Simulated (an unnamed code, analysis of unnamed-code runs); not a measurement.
# Preparing AlN (P6_3mc) as a host crystal, part 2 of 3

Aim: the runs on the perfect crystal AlN (P6_3mc) that a defect calculation needs first.

unnamed code; plane-wave PAW DFT, LDA; relaxation of the host's cell and atoms (the session's first sound run).

So far: Starting point; Host cell relaxation; Primitive cell on a dense mesh.

## 4. Self-consistent run

This step: plane-wave PAW DFT, LDA; single point of the defect-free supercell, a test of its k-points (unnamed code).

System of this step: AlN (P6_3mc). The cell holds 96 atoms: 48 Al and 48 N. Its edges and angles: a = 10.700 Å, b = 10.700 Å, c = 9.887 Å, α = 90.0°, β = 90.0°, γ = 120.0°.

pristine.sampling/input.yaml reads:

```yaml
crystal:
  lattice:
    - [9.2663134226, 5.3499085489, 0.0]
    - [-9.2663134226, 5.3499085489, 0.0]
    - [0.0, 0.0, 9.8865429035]
  atoms:
    - { symbol: Al, position: [0.0, 0.1666666666, 0.2485037748] }
    - { symbol: Al, position: [0.1666666666, 0.0, 0.2485037748] }
    - { symbol: Al, position: [0.3333333334, 0.3333333334, 0.2485037748] }
    - { symbol: Al, position: [0.0, 0.3333333334, 0.4985037748] }
    - { symbol: Al, position: [0.1666666666, 0.1666666666, 0.4985037748] }
    - { symbol: Al, position: [0.3333333334, 0.0, 0.4985037748] }
    - { symbol: "N", position: [0.0, 0.3333333334, 0.1894962252] }
    - { symbol: "N", position: [0.1666666666, 0.1666666666, 0.1894962252] }
    - { symbol: "N", position: [0.3333333334, 0.0, 0.1894962252] }
    - { symbol: "N", position: [0.0, 0.1666666666, 0.4394962252] }
    - { symbol: "N", position: [0.1666666666, 0.0, 0.4394962252] }
    - { symbol: "N", position: [0.3333333334, 0.3333333334, 0.4394962252] }
    - { symbol: Al, position: [0.0, 0.1666666666, 0.7485037748] }
    - { symbol: Al, position: [0.1666666666, 0.0, 0.7485037748] }
    - { symbol: Al, position: [0.3333333334, 0.3333333334, 0.7485037748] }
    - { symbol: Al, position: [0.0, 0.3333333334, 0.9985037748] }
    - { symbol: Al, position: [0.1666666666, 0.1666666666, 0.9985037748] }
    - { symbol: Al, position: [0.3333333334, 0.0, 0.9985037748] }
    - { symbol: "N", position: [0.0, 0.3333333334, 0.6894962252] }
    - { symbol: "N", position: [0.1666666666, 0.1666666666, 0.6894962252] }
    - { symbol: "N", position: [0.3333333334, 0.0, 0.6894962252] }
    - { symbol: "N", position: [0.0, 0.1666666666, 0.9394962252] }
    - { symbol: "N", position: [0.1666666666, 0.0, 0.9394962252] }
    - { symbol: "N", position: [0.3333333334, 0.3333333334, 0.9394962252] }
    - { symbol: Al, position: [0.0, 0.6666666666, 0.2485037748] }
    - { symbol: Al, position: [0.1666666666, 0.5, 0.2485037748] }
    - { symbol: Al, position: [0.3333333334, 0.8333333333, 0.2485037748] }
    - { symbol: Al, position: [0.0, 0.8333333333, 0.4985037748] }
    - { symbol: Al, position: [0.1666666666, 0.6666666666, 0.4985037748] }
    - { symbol: Al, position: [0.3333333334, 0.5, 0.4985037748] }
    - { symbol: "N", position: [0.0, 0.8333333333, 0.1894962252] }
    - { symbol: "N", position: [0.1666666666, 0.6666666666, 0.1894962252] }
    - { symbol: "N", position: [0.3333333334, 0.5, 0.1894962252] }
    - { symbol: "N", position: [0.0, 0.6666666666, 0.4394962252] }
    - { symbol: "N", position: [0.1666666666, 0.5, 0.4394962252] }
    - { symbol: "N", position: [0.3333333334, 0.8333333333, 0.4394962252] }
    - { symbol: Al, position: [0.0, 0.6666666666, 0.7485037748] }
    - { symbol: Al, position: [0.1666666666, 0.5, 0.7485037748] }
    - { symbol: Al, position: [0.3333333334, 0.8333333333, 0.7485037748] }
    - { symbol: Al, position: [0.0, 0.8333333333, 0.9985037748] }
    - { symbol: Al, position: [0.1666666666, 0.6666666666, 0.9985037748] }
    - { symbol: Al, position: [0.3333333334, 0.5, 0.9985037748] }
    - { symbol: "N", position: [0.0, 0.8333333333, 0.6894962252] }
    - { symbol: "N", position: [0.1666666666, 0.6666666666, 0.6894962252] }
    - { symbol: "N", position: [0.3333333334, 0.5, 0.6894962252] }
    - { symbol: "N", position: [0.0, 0.6666666666, 0.9394962252] }
    - { symbol: "N", position: [0.1666666666, 0.5, 0.9394962252] }
    - { symbol: "N", position: [0.3333333334, 0.8333333333, 0.9394962252] }
    - { symbol: Al, position: [0.5, 0.1666666666, 0.2485037748] }
    - { symbol: Al, position: [0.6666666666, 0.0, 0.2485037748] }
    - { symbol: Al, position: [0.8333333333, 0.3333333334, 0.2485037748] }
    - { symbol: Al, position: [0.5, 0.3333333334, 0.4985037748] }
    - { symbol: Al, position: [0.6666666666, 0.1666666666, 0.4985037748] }
    - { symbol: Al, position: [0.8333333333, 0.0, 0.4985037748] }
    - { symbol: "N", position: [0.5, 0.3333333334, 0.1894962252] }
    - { symbol: "N", position: [0.6666666666, 0.1666666666, 0.1894962252] }
    - { symbol: "N", position: [0.8333333333, 0.0, 0.1894962252] }
    - { symbol: "N", position: [0.5, 0.1666666666, 0.4394962252] }
    - { symbol: "N", position: [0.6666666666, 0.0, 0.4394962252] }
    - { symbol: "N", position: [0.8333333333, 0.3333333334, 0.4394962252] }
    - { symbol: Al, position: [0.5, 0.1666666666, 0.7485037748] }
    - { symbol: Al, position: [0.6666666666, 0.0, 0.7485037748] }
    - { symbol: Al, position: [0.8333333333, 0.3333333334, 0.7485037748] }
    - { symbol: Al, position: [0.5, 0.3333333334, 0.9985037748] }
    - { symbol: Al, position: [0.6666666666, 0.1666666666, 0.9985037748] }
    - { symbol: Al, position: [0.8333333333, 0.0, 0.9985037748] }
    - { symbol: "N", position: [0.5, 0.3333333334, 0.6894962252] }
    - { symbol: "N", position: [0.6666666666, 0.1666666666, 0.6894962252] }
    - { symbol: "N", position: [0.8333333333, 0.0, 0.6894962252] }
    - { symbol: "N", position: [0.5, 0.1666666666, 0.9394962252] }
    - { symbol: "N", position: [0.6666666666, 0.0, 0.9394962252] }
    - { symbol: "N", position: [0.8333333333, 0.3333333334, 0.9394962252] }
    - { symbol: Al, position: [0.5, 0.6666666666, 0.2485037748] }
    - { symbol: Al, position: [0.6666666666, 0.5, 0.2485037748] }
    - { symbol: Al, position: [0.8333333333, 0.8333333333, 0.2485037748] }
    - { symbol: Al, position: [0.5, 0.8333333333, 0.4985037748] }
    - { symbol: Al, position: [0.6666666666, 0.6666666666, 0.4985037748] }
    - { symbol: Al, position: [0.8333333333, 0.5, 0.4985037748] }
    - { symbol: "N", position: [0.5, 0.8333333333, 0.1894962252] }
    - { symbol: "N", position: [0.6666666666, 0.6666666666, 0.1894962252] }
    - { symbol: "N", position: [0.8333333333, 0.5, 0.1894962252] }
    - { symbol: "N", position: [0.5, 0.6666666666, 0.4394962252] }
    - { symbol: "N", position: [0.6666666666, 0.5, 0.4394962252] }
    - { symbol: "N", position: [0.8333333333, 0.8333333333, 0.4394962252] }
    - { symbol: Al, position: [0.5, 0.6666666666, 0.7485037748] }
    - { symbol: Al, position: [0.6666666666, 0.5, 0.7485037748] }
    - { symbol: Al, position: [0.8333333333, 0.8333333333, 0.7485037748] }
    - { symbol: Al, position: [0.5, 0.8333333333, 0.9985037748] }
    - { symbol: Al, position: [0.6666666666, 0.6666666666, 0.9985037748] }
    - { symbol: Al, position: [0.8333333333, 0.5, 0.9985037748] }
    - { symbol: "N", position: [0.5, 0.8333333333, 0.6894962252] }
    - { symbol: "N", position: [0.6666666666, 0.6666666666, 0.6894962252] }
    - { symbol: "N", position: [0.8333333333, 0.5, 0.6894962252] }
    - { symbol: "N", position: [0.5, 0.6666666666, 0.9394962252] }
    - { symbol: "N", position: [0.6666666666, 0.5, 0.9394962252] }
    - { symbol: "N", position: [0.8333333333, 0.8333333333, 0.9394962252] }
basis:
  ecutwfc: 420
  xc_grid: 2
hamiltonian:
  xc: lda
kpoints:
  mp_grid: { grid: [1, 1, 1] }
scf:
  occupations: { method: fermi_dirac, width: 0.01 }
  max_iter: 80
```

The run is started by

```console
$ dft run input.yaml --threads 4 --pin off --max-ram 7536MiB --backend cpu --events-out ev --progress --plain --runs-dir out
```

Numbers of over 12 decimals in the logs are rounded to 6 here.

The log of the run:

```text
[...]
Crystal: 96 atoms, lattice volume = 980.230 Å³
Basis set: ecut = 420 eV, 19239 PW (Γ), exchange–correlation on 144×144×144 points (8 copies of the dense FFT grid, shifted against one another)
Bands: 288, of which v1, the nominal top of the filled ones, is band 192 counted from 1 (191 counted from 0)
Symmetry: 288 space group operations
[...]
k-points: 1
[...]
SCF iter   1: F=—  HF=-42713.010528 eV  |F-HF|=—  |Δ(HF+E_count)|=         —  Δρ=9.04e-3  dr2=9.03e-1  ethr=1.77e-3  ⟨swp⟩=6.0  Hψ=1317  notcnv=0  defer=23
[...]
SCF iter   3: F=—  HF=-42712.719290 eV  |F-HF|=—  |Δ(HF+E_count)|=   1.61e-2  Δρ=1.35e-3  dr2=1.03e-2  ethr=1.23e-5  ⟨swp⟩=2.0  Hψ=202  notcnv=0  defer=21
automatic band count: iteration 3 solves 222 bands in place of 288: the levels show a gap, and the empty bands left out lie too high to hold charge; the band table lists the bands solved (type scf.n_extra_bands for more)
SCF iter   4: F=—  HF=-42712.714943 eV  |F-HF|=—  |Δ(HF+E_count)|=   4.35e-3  Δρ=1.14e-4  dr2=6.75e-5  ethr=2.69e-6  ⟨swp⟩=2.0  Hψ=392  notcnv=0  defer=21
[...]
SCF iter   6: F=-42712.715912 eV  HF=-42712.715912 eV  |F-HF|=2.27e-9  |Δ(HF+E_count)|=   7.08e-7  Δρ=1.48e-6  dr2=1.28e-8  ethr=2.55e-10  ⟨swp⟩=2.0  Hψ=418  notcnv=0
SCF 1 converged in 6 iterations: F = -42712.715912 eV  dr2 = 1.28e-8
[...]
SCF converged after 6 iterations
Free energy (F): -42712.715912 eV
[...]
Internal energy: -42712.715912 eV  (E = F + TS)
E sigma→0 (E₀):  -42712.715912 eV
Fermi energy:    9.313988 eV
[...]
```

Run time: 3.8 s. Hardware: 4 threads of Arm Neoverse V1, shared host; peak memory 0.99 GiB; 14 s of CPU time.

This step gave:

```yaml
energy_over_dense_mesh: 0.004443 eV/atom
```

## 5. Defect free supercell relaxed from its symmetric sites

This cell, the one that will hold the defects, is built from the relaxed host. Its coarser k-points can move the atoms a little, so it is relaxed from the symmetric sites, as the reference for the test of stability.

This step: plane-wave PAW DFT, LDA; relaxation of the defect-free supercell from its symmetric sites (unnamed code).

pristine.symmetric/input.yaml, as its differences from pristine.sampling/input.yaml of step 4:

```diff
@@ -112 +112,12 @@
   max_iter: 80
+output:
+  forces: true
+relax:
+  f_tol: 0.01
+  max_steps: 60
+  escape_saddle: false
+checkpoint:
+  write: "../pristine.symmetric.run"
+  compress: false
+  write_wavefunctions: false
+  write_every: 100000
```

The log of the run:

```text
[...]
Crystal: 96 atoms, lattice volume = 980.230 Å³
Basis set: ecut = 420 eV, 19239 PW (Γ), exchange–correlation on 144×144×144 points (8 copies of the dense FFT grid, shifted against one another)
Bands: 288, of which v1, the nominal top of the filled ones, is band 192 counted from 1 (191 counted from 0)
Symmetry: 288 space group operations
[...]
k-points: 1
[...]
SCF iter   1: F=—  HF=-42713.010529 eV  |F-HF|=—  |Δ(HF+E_count)|=         —  Δρ=9.04e-3  dr2=9.03e-1  ethr=1.77e-3  ⟨swp⟩=6.0  Hψ=1317  notcnv=0  defer=23
[...]
SCF iter   6: F=-42712.715912 eV  HF=-42712.715912 eV  |F-HF|=3.49e-10  |Δ(HF+E_count)|=   4.80e-7  Δρ=1.35e-6  dr2=9.55e-9  ethr=4.37e-10  ⟨swp⟩=2.0  Hψ=685  notcnv=0
SCF 1 converged in 6 iterations: F = -42712.715912 eV  dr2 = 9.55e-9
[...]
relax step   1: F+E_penalty+E_count = -42712.71591228 eV  Δ(F+E_penalty+E_count) = +0.000e0 eV  max|allowed force component| = 1.035e-2 eV/Å  Δτ_max = 0.0000 Å  (6 SCF iters, dr2 threshold 2.50e-6 eV, accepted)
[...]
SCF iter   3: F=-42712.716000 eV  HF=-42712.716000 eV  |F-HF|=2.19e-9  |Δ(HF+E_count)|=   4.76e-7  Δρ=1.35e-6  dr2=1.01e-8  ethr=2.60e-11  ⟨swp⟩=2.0  Hψ=876  notcnv=0
SCF 2 converged in 3 iterations: F = -42712.716000 eV  dr2 = 1.01e-8
relax step   2: F+E_penalty+E_count = -42712.71600039 eV  Δ(F+E_penalty+E_count) = -8.811e-5 eV  max|allowed force component| = 7.699e-3 eV/Å  Δτ_max = 0.0001 Å  (3 SCF iters, accepted)
SCF converged after 3 iterations
Free energy (F): -42712.716000 eV
[...]
Internal energy: -42712.716000 eV  (E = F + TS)
E sigma→0 (E₀):  -42712.716000 eV
Fermi energy:    9.314343 eV
[...]
--- Forces (eV/Å), atoms counted from 1 ---
  atom   1  Al     0.00000000     0.00000000    -0.00769268
  atom   2  Al     0.00000000     0.00000000    -0.00769268
  atom   3  Al     0.00000000     0.00000000    -0.00769268
  atom   4  Al    -0.00000000    -0.00000000    -0.00769268
  atom   5  Al    -0.00000000    -0.00000000    -0.00769268
  atom   6  Al    -0.00000000    -0.00000000    -0.00769268
  atom   7  N     -0.00000000    -0.00000000     0.00770471
  atom   8  N     -0.00000000     0.00000000     0.00770471
  atom   9  N      0.00000000     0.00000000     0.00770471
  atom  10  N     -0.00000000    -0.00000000     0.00770471
  atom  11  N     -0.00000000     0.00000000     0.00770471
  atom  12  N      0.00000000     0.00000000     0.00770471
  atom  13  Al     0.00000000     0.00000000    -0.00769268
  atom  14  Al     0.00000000     0.00000000    -0.00769268
  atom  15  Al     0.00000000     0.00000000    -0.00769268
  atom  16  Al    -0.00000000    -0.00000000    -0.00769268
  atom  17  Al    -0.00000000    -0.00000000    -0.00769268
  atom  18  Al    -0.00000000    -0.00000000    -0.00769268
  atom  19  N      0.00000000    -0.00000000     0.00770471
  atom  20  N     -0.00000000    -0.00000000     0.00770471
  atom  21  N     -0.00000000     0.00000000     0.00770471
  atom  22  N     -0.00000000    -0.00000000     0.00770471
  atom  23  N     -0.00000000     0.00000000     0.00770471
  atom  24  N     -0.00000000     0.00000000     0.00770471
  atom  25  Al     0.00000000     0.00000000    -0.00769268
  atom  26  Al     0.00000000     0.00000000    -0.00769268
  atom  27  Al     0.00000000     0.00000000    -0.00769268
  atom  28  Al    -0.00000000     0.00000000    -0.00769268
  atom  29  Al    -0.00000000    -0.00000000    -0.00769268
  atom  30  Al    -0.00000000    -0.00000000    -0.00769268
  atom  31  N      0.00000000    -0.00000000     0.00770471
  atom  32  N     -0.00000000    -0.00000000     0.00770471
  atom  33  N     -0.00000000     0.00000000     0.00770471
  atom  34  N     -0.00000000    -0.00000000     0.00770471
  atom  35  N      0.00000000     0.00000000     0.00770471
  atom  36  N      0.00000000     0.00000000     0.00770471
  atom  37  Al     0.00000000     0.00000000    -0.00769268
  atom  38  Al     0.00000000     0.00000000    -0.00769268
  atom  39  Al     0.00000000     0.00000000    -0.00769268
  atom  40  Al    -0.00000000    -0.00000000    -0.00769268
[...]
atom  85  Al     0.00000000     0.00000000    -0.00769268
  atom  86  Al     0.00000000     0.00000000    -0.00769268
  atom  87  Al    -0.00000000     0.00000000    -0.00769268
  atom  88  Al    -0.00000000    -0.00000000    -0.00769268
  atom  89  Al    -0.00000000    -0.00000000    -0.00769268
  atom  90  Al    -0.00000000    -0.00000000    -0.00769268
  atom  91  N     -0.00000000     0.00000000     0.00770471
  atom  92  N     -0.00000000    -0.00000000     0.00770471
  atom  93  N     -0.00000000    -0.00000000     0.00770471
  atom  94  N      0.00000000     0.00000000     0.00770471
  atom  95  N      0.00000000     0.00000000     0.00770471
  atom  96  N     -0.00000000    -0.00000000     0.00770471
  max |Σ_I F_I| component: 5.78e-4 eV/Å
--- Relaxed structure (2 steps of the walk, 2 accepted, 0 SCFs on fresh bases) ---
  F+E_penalty+E_count = -42712.71600039 eV   max|allowed force component| = 7.699e-3 eV/Å
  atoms:
    - { symbol: Al, position: [-1.3877787807814457e-17, 0.166667, 0.248493] }
    - { symbol: Al, position: [0.166667, -2.7755575615628914e-17, 0.248493] }
    - { symbol: Al, position: [0.333333, 0.333333, 0.248493] }
    - { symbol: Al, position: [-2.7755575615628914e-17, 0.333333, 0.498493] }
    - { symbol: Al, position: [0.166667, 0.166667, 0.498493] }
    - { symbol: Al, position: [0.333333, -2.7755575615628914e-17, 0.498493] }
    - { symbol: N, position: [-2.7755575615628914e-17, 0.333333, 0.189507] }
    - { symbol: N, position: [0.166667, 0.166667, 0.189507] }
    - { symbol: N, position: [0.333333, -2.7755575615628914e-17, 0.189507] }
    - { symbol: N, position: [-1.3877787807814457e-17, 0.166667, 0.439507] }
    - { symbol: N, position: [0.166667, -2.7755575615628914e-17, 0.439507] }
    - { symbol: N, position: [0.333333, 0.333333, 0.439507] }
    - { symbol: Al, position: [-1.3877787807814457e-17, 0.166667, 0.748493] }
    - { symbol: Al, position: [0.166667, -2.7755575615628914e-17, 0.748493] }
    - { symbol: Al, position: [0.333333, 0.333333, 0.748493] }
    - { symbol: Al, position: [-2.7755575615628914e-17, 0.333333, 0.998493] }
    - { symbol: Al, position: [0.166667, 0.166667, 0.998493] }
    - { symbol: Al, position: [0.333333, -2.7755575615628914e-17, 0.998493] }
    - { symbol: N, position: [-2.7755575615628914e-17, 0.333333, 0.689507] }
    - { symbol: N, position: [0.166667, 0.166667, 0.689507] }
    - { symbol: N, position: [0.333333, -2.7755575615628914e-17, 0.689507] }
    - { symbol: N, position: [-1.3877787807814457e-17, 0.166667, 0.939507] }
    - { symbol: N, position: [0.166667, -2.7755575615628914e-17, 0.939507] }
    - { symbol: N, position: [0.333333, 0.333333, 0.939507] }
    - { symbol: Al, position: [-5.551115123125783e-17, 0.666667, 0.248493] }
    - { symbol: Al, position: [0.166667, 0.500000, 0.248493] }
    - { symbol: Al, position: [0.333333, 0.833333, 0.248493] }
    - { symbol: Al, position: [0.0, 0.833333, 0.498493] }
    - { symbol: Al, position: [0.166667, 0.666667, 0.498493] }
    - { symbol: Al, position: [0.333333, 0.500000, 0.498493] }
    - { symbol: N, position: [0.0, 0.833333, 0.189507] }
    - { symbol: N, position: [0.166667, 0.666667, 0.189507] }
    - { symbol: N, position: [0.333333, 0.500000, 0.189507] }
    - { symbol: N, position: [-5.551115123125783e-17, 0.666667, 0.439507] }
    - { symbol: N, position: [0.166667, 0.500000, 0.439507] }
    - { symbol: N, position: [0.333333, 0.833333, 0.439507] }
    - { symbol: Al, position: [-5.551115123125783e-17, 0.666667, 0.748493] }
    - { symbol: Al, position: [0.166667, 0.500000, 0.748493] }
    - { symbol: Al, position: [0.333333, 0.833333, 0.748493] }
    - { symbol: Al, position: [0.0, 0.833333, 0.998493] }
    - { symbol: Al, position: [0.166667, 0.666667, 0.998493] }
    - { symbol: Al, position: [0.333333, 0.500000, 0.998493] }
    - { symbol: N, position: [0.0, 0.833333, 0.689507] }
    - { symbol: N, position: [0.166667, 0.666667, 0.689507] }
    - { symbol: N, position: [0.333333, 0.500000, 0.689507] }
    - { symbol: N, position: [-5.551115123125783e-17, 0.666667, 0.939507] }
    - { symbol: N, position: [0.166667, 0.500000, 0.939507] }
    - { symbol: N, position: [0.333333, 0.833333, 0.939507] }
    - { symbol: Al, position: [0.500000, 0.166667, 0.248493] }
    - { symbol: Al, position: [0.666667, -5.551115123125783e-17, 0.248493] }
    - { symbol: Al, position: [0.833333, 0.333333, 0.248493] }
    - { symbol: Al, position: [0.500000, 0.333333, 0.498493] }
    - { symbol: Al, position: [0.666667, 0.166667, 0.498493] }
    - { symbol: Al, position: [0.833333, 0.0, 0.498493] }
    - { symbol: N, position: [0.500000, 0.333333, 0.189507] }
    - { symbol: N, position: [0.666667, 0.166667, 0.189507] }
    - { symbol: N, position: [0.833333, 0.0, 0.189507] }
    - { symbol: N, position: [0.500000, 0.166667, 0.439507] }
    - { symbol: N, position: [0.666667, -5.551115123125783e-17, 0.439507] }
    - { symbol: N, position: [0.833333, 0.333333, 0.439507] }
    - { symbol: Al, position: [0.500000, 0.166667, 0.748493] }
    - { symbol: Al, position: [0.666667, -5.551115123125783e-17, 0.748493] }
    - { symbol: Al, position: [0.833333, 0.333333, 0.748493] }
    - { symbol: Al, position: [0.500000, 0.333333, 0.998493] }
    - { symbol: Al, position: [0.666667, 0.166667, 0.998493] }
    - { symbol: Al, position: [0.833333, 0.0, 0.998493] }
    - { symbol: N, position: [0.500000, 0.333333, 0.689507] }
    - { symbol: N, position: [0.666667, 0.166667, 0.689507] }
    - { symbol: N, position: [0.833333, 0.0, 0.689507] }
    - { symbol: N, position: [0.500000, 0.166667, 0.939507] }
    - { symbol: N, position: [0.666667, -5.551115123125783e-17, 0.939507] }
    - { symbol: N, position: [0.833333, 0.333333, 0.939507] }
    - { symbol: Al, position: [0.500000, 0.666667, 0.248493] }
    - { symbol: Al, position: [0.666667, 0.500000, 0.248493] }
    - { symbol: Al, position: [0.833333, 0.833333, 0.248493] }
    - { symbol: Al, position: [0.500000, 0.833333, 0.498493] }
    - { symbol: Al, position: [0.666667, 0.666667, 0.498493] }
    - { symbol: Al, position: [0.833333, 0.500000, 0.498493] }
    - { symbol: N, position: [0.500000, 0.833333, 0.189507] }
    - { symbol: N, position: [0.666667, 0.666667, 0.189507] }
    - { symbol: N, position: [0.833333, 0.500000, 0.189507] }
    - { symbol: N, position: [0.500000, 0.666667, 0.439507] }
    - { symbol: N, position: [0.666667, 0.500000, 0.439507] }
    - { symbol: N, position: [0.833333, 0.833333, 0.439507] }
    - { symbol: Al, position: [0.500000, 0.666667, 0.748493] }
    - { symbol: Al, position: [0.666667, 0.500000, 0.748493] }
    - { symbol: Al, position: [0.833333, 0.833333, 0.748493] }
    - { symbol: Al, position: [0.500000, 0.833333, 0.998493] }
    - { symbol: Al, position: [0.666667, 0.666667, 0.998493] }
    - { symbol: Al, position: [0.833333, 0.500000, 0.998493] }
    - { symbol: N, position: [0.500000, 0.833333, 0.689507] }
    - { symbol: N, position: [0.666667, 0.666667, 0.689507] }
    - { symbol: N, position: [0.833333, 0.500000, 0.689507] }
    - { symbol: N, position: [0.500000, 0.666667, 0.939507] }
    - { symbol: N, position: [0.666667, 0.500000, 0.939507] }
    - { symbol: N, position: [0.833333, 0.833333, 0.939507] }
```

Run time: 8.8 s. Hardware: 4 threads; peak memory 1 GiB; 31 s of CPU time.

No atom moved by 0.005 Å in the relaxation.

(Continued in part 3 of 3.)

[Logs are printed without paths, hosts, clocks, repeated set-up lines and the standing remarks that a program may print on its own settings, such as how far it seeks lower states.]

[Hosts, paths, dates, database ids (printed as entryN), source tags and the programs' standing remarks are cut or masked in the printed files.]

[Runs of the host that timed out are not shown.]

[For some hosts the program warned that the k-mesh of the response run may be too coarse for force constants and the static dielectric constant; such warnings are not always shown.]
